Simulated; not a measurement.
## Which way do the moments of CrSiTe3 point?

Spin–orbit coupling ties the moments of CrSiTe3 to the lattice. Along which direction, and how strongly?

Method: PBEsol; plane-wave spin-polarised DFT, collinear, default PAW files, self-consistent single point.

Report form: the programs' logs are mostly left out.

**1. The structure**

It takes space group R-3 (No. 148, trigonal). Conventional cell: a = 6.831 Å, b = 6.831 Å, c = 21.773 Å, α = 90.00°, β = 90.00°, γ = 120.00°. Nearest to Cr lie 6 Te at 2.79 to 2.80 Å. Nearest to Si lie 1 Si at 2.27 Å and 3 Te at 2.53 Å. Te has 1 Si at 2.53 Å and 2 Cr at 2.79 to 2.80 Å nearest. Farther neighbours and most contacts between anions are not listed.

**2. The magnetic state**

The anisotropy is taken about the ferromagnetic state from the start «ferro ++», the lowest with moments of 4 typed orders that finished; other orders were not tried. Wavevectors q are in fractions of the reciprocal vectors of the smallest cell of the crystal, not of the conventional one.

input.yaml

```yaml
crystal:
  lattice:
    - [3.4152614328, 1.9718021076, 7.2576780084]
    - [-3.4152614328, 1.9718021076, 7.2576780084]
    - [0.0, -3.9436042152, 7.2576780084]
  atoms:
    - { symbol: Cr, position: [0.6661873, 0.6661873, 0.6661873], spin: 3.0 }
    - { symbol: Cr, position: [0.3338127, 0.3338127, 0.3338127], spin: 3.0 }
    - { symbol: Si, position: [0.05220242, 0.05220242, 0.05220242] }
    - { symbol: Si, position: [0.94779758, 0.94779758, 0.94779758] }
    - { symbol: Te, position: [0.72118351, 0.07765044, 0.43974779] }
    - { symbol: Te, position: [0.43974779, 0.72118351, 0.07765044] }
    - { symbol: Te, position: [0.07765044, 0.43974779, 0.72118351] }
    - { symbol: Te, position: [0.92234956, 0.56025221, 0.27881649] }
    - { symbol: Te, position: [0.56025221, 0.27881649, 0.92234956] }
    - { symbol: Te, position: [0.27881649, 0.92234956, 0.56025221] }
magnetization:
  spin_polarized: true
kpoints:
  mp_grid: { grid: [6, 6, 6] }
hamiltonian:
  xc: pbesol
scf:
  occupations: { method: fermi_dirac, width: 0.05 }
  lower_state_search: "off"
checkpoint:
  write: ground.run
  compress: false
  write_wavefunctions: false
  write_every: 100000
```

Command:

```console
dft run input.yaml --threads 8 --pin off --max-ram 15360MiB --backend cpu --events-out ev --progress --plain --runs-dir out
```

The job ended after 18 s (8 threads of Arm Neoverse V2, shared host; peak memory 2.3 GiB; 1.9 min of CPU time).

Site moment by atom:

```csv
atom,site moment (μB)
Cr1,3.07
Cr2,3.07
Si3,0.02
Si4,0.02
Te5,-0.07
Te6,-0.07
Te7,-0.07
Te8,-0.07
Te9,-0.07
Te10,-0.07
```

**3. Anisotropy on a 6×6×6 mesh**

Without spin–orbit coupling the computed energy does not depend on the moments' direction. This run adds it in second variation and turns the moments along several directions.

input.yaml: that of step 2 with these lines changed.

```diff
@@ -6,4 +6,4 @@
   atoms:
-    - { symbol: Cr, position: [0.6661873, 0.6661873, 0.6661873], spin: 3.0 }
-    - { symbol: Cr, position: [0.3338127, 0.3338127, 0.3338127], spin: 3.0 }
+    - { symbol: Cr, position: [0.6661873, 0.6661873, 0.6661873], spin: 3.1 }
+    - { symbol: Cr, position: [0.3338127, 0.3338127, 0.3338127], spin: 3.1 }
     - { symbol: Si, position: [0.05220242, 0.05220242, 0.05220242] }
@@ -25,6 +25,8 @@
   lower_state_search: "off"
+output:
+  eigenstates:
+    nscf_kmesh: { grid: [6, 6, 6] }
+    top_band: c132
+    magnetocrystalline_anisotropy: {}
 checkpoint:
-  write: ground.run
-  compress: false
-  write_wavefunctions: false
-  write_every: 100000
+  read: ground.run
```

It took 2.1 min on 8 threads; peak memory 3.4 GiB.

Numbers from this step:

```
free energy               : -49351.5599 eV
gap by band count         : 0.5558 eV
magnetization             : 6.000 μB
symmetry operations       : 6
final state               : ferromagnetic
kernel scale              : 1.039
Goldstone residual        : 0.01360
uniaxial constants K1, K2 : 0.5981, 0.001258 meV
K1, K2 by tetrahedra      : 0.5873, 5.84e-4 meV
```

Force theorem, second variation; meV a cell from the first direction. Anisotropy, by row:

```csv
x,y,z,energy (meV),energy tetrahedra (meV),beyond first order (meV),spread (meV),spread tetrahedra (meV),on atom Cr1 (meV),on atom Cr2 (meV),on atom Si3 (meV),on atom Si4 (meV),on atom Te5 (meV)
0,0,1,0,0,6.88e-4,0,0,0,0,0,0,0
0.866,0.5,0,0.5993,0.5878,6.46e-4,0.5462,0.5597,0.155,0.155,-0.002304,-0.002304,0.07226
0.6428,0.766,0,0.5993,0.5878,6.46e-4,0.5462,0.5596,0.155,0.155,-0.002304,-0.002304,0.1034
0.342,0.9397,0,0.5993,0.5878,6.46e-4,0.5462,0.5596,0.155,0.155,-0.002304,-0.002304,0.106
0.6124,0.3535,0.7071,0.2993,0.2938,8.02e-4,0.3989,0.4042,0.07748,0.07748,-0.001154,-0.001154,0.0248
-0.6124,-0.3535,0.7071,0.2994,0.2938,7.99e-4,0.4114,0.4165,0.07748,0.07748,-0.001154,-0.001154,0.04729
0.3535,0.6124,0.7071,0.2991,0.2935,8.36e-4,0.46,0.4646,0.07755,0.07755,-0.001151,-0.001151,0.04072
```

Energies count from the first direction. The columns «spread» are the scatter between sub-meshes. A cell here is the cell of the run, with 10 atoms. «Beyond first order» is the run's estimate of what its approximation leaves out. The last columns give the parts found on single atoms (the first five of 10), which need not add up to the whole.

The directions spread over 0.599 meV a cell, the easiest of those tried, (0.00, 0.00, 1.00), lying 0° from the conventional c axis. The largest of the run's measures of uncertainty (scatter between sub-meshes where computed, gap between the sums, terms beyond first order) is 0.560 meV.

**4. Anisotropy on a 4×4×4 mesh**

Differences of this size are sensitive to the sampling, so the pass is repeated on another mesh.

input.yaml: that of step 3 with these lines changed.

```diff
@@ -27,3 +27,3 @@
   eigenstates:
-    nscf_kmesh: { grid: [6, 6, 6] }
+    nscf_kmesh: { grid: [4, 4, 4] }
     top_band: c132
```

The job ended after 75 s (8 threads; peak memory 2.4 GiB).

Read from the output:

| Property | Result |
| --- | --- |
| free energy | -49351.5599 eV |
| gap by band count | 0.5558 eV |
| magnetization | 6.000 μB |
| symmetry operations | 6 |
| final state | ferromagnetic |
| kernel scale | 1.039 |
| Goldstone residual | 0.01358 |
| uniaxial constants K1, K2 | 0.6609, 0.005651 meV |
| K1, K2 by tetrahedra | 0.6507, 0.004694 meV |

Force theorem, second variation; meV a cell from the first direction. Anisotropy, by row:

```csv
x,y,z,energy (meV),energy tetrahedra (meV),beyond first order (meV),on atom Cr1 (meV),on atom Cr2 (meV),on atom Si3 (meV),on atom Si4 (meV),on atom Te5 (meV)
0,0,1,0,0,8.05e-4,0,0,0,0,0
0.866,0.5,0,0.6665,0.6554,7.04e-4,0.1573,0.1573,-0.002415,-0.002415,0.08497
0.6428,0.766,0,0.6665,0.6554,7.04e-4,0.1573,0.1573,-0.002415,-0.002415,0.1177
0.342,0.9397,0,0.6665,0.6554,7.04e-4,0.1573,0.1573,-0.002415,-0.002415,0.1188
0.6124,0.3535,0.7071,0.3318,0.3265,9.86e-4,0.07865,0.07865,-0.001211,-0.001211,0.03844
-0.6124,-0.3535,0.7071,0.3319,0.3266,9.84e-4,0.07864,0.07864,-0.001211,-0.001211,0.04558
0.3535,0.6124,0.7071,0.3319,0.3265,0.00103,0.07869,0.07869,-0.001209,-0.001209,0.05676
```

The directions spread over 0.667 meV a cell, the easiest of those tried, (0.00, 0.00, 1.00), lying 0° from the conventional c axis. The largest of the run's measures of uncertainty (scatter between sub-meshes where computed, gap between the sums, terms beyond first order) is 0.0111 meV.

**5. The meshes together**

```csv
mesh,range of energies (meV a cell),"easiest, from c (°)",time
4×4×4,0.667,0,75 s
6×6×6,0.599,0,2.1 min
```

**6. Results**

```json
{"easiest direction tried": "(0.00, 0.00, 1.00)", "angle of the lowest from c": "0°", "spread of the directions' energies": "0.599 meV a cell"}
```

**Reading.** On the finest mesh the easiest of the directions tried lies 0° from the c axis, and turning to the hardest one tried costs 0.599 meV a cell of 10 atoms; the run's largest measure of uncertainty is 0.560 meV. Between the last two meshes the direction of the smeared sum stays and the size goes from 0.667 to 0.599 meV, so the size is not converged. Both sums on all meshes give this direction, though the scatter between sub-meshes is large.

**Limits.** The anisotropy comes from the force theorem. The anisotropy from dipole–dipole forces, which matters for large moments, is not included. The cell is a computed entry of a database, at its computed volume; whether it is the phase that this substance takes at low temperature was not checked, so the results belong to this structure alone. The program's own search for lower states was off in the run that this rests on.

[Logs and program files are shortened in this print: banners, set-up blocks, solver, clock and traceback lines can be left out without a mark of their own.]

[Logs are printed without paths, hosts, clocks, repeated set-up lines and the standing remarks that a program may print on its own settings, such as how far it seeks lower states.]

[Hosts, paths, dates, database ids (printed as entryN), source tags and the programs' standing remarks are cut or masked in the printed files.]

[Where a cell is said to come from a database of computed structures, the database is the Materials Project.]
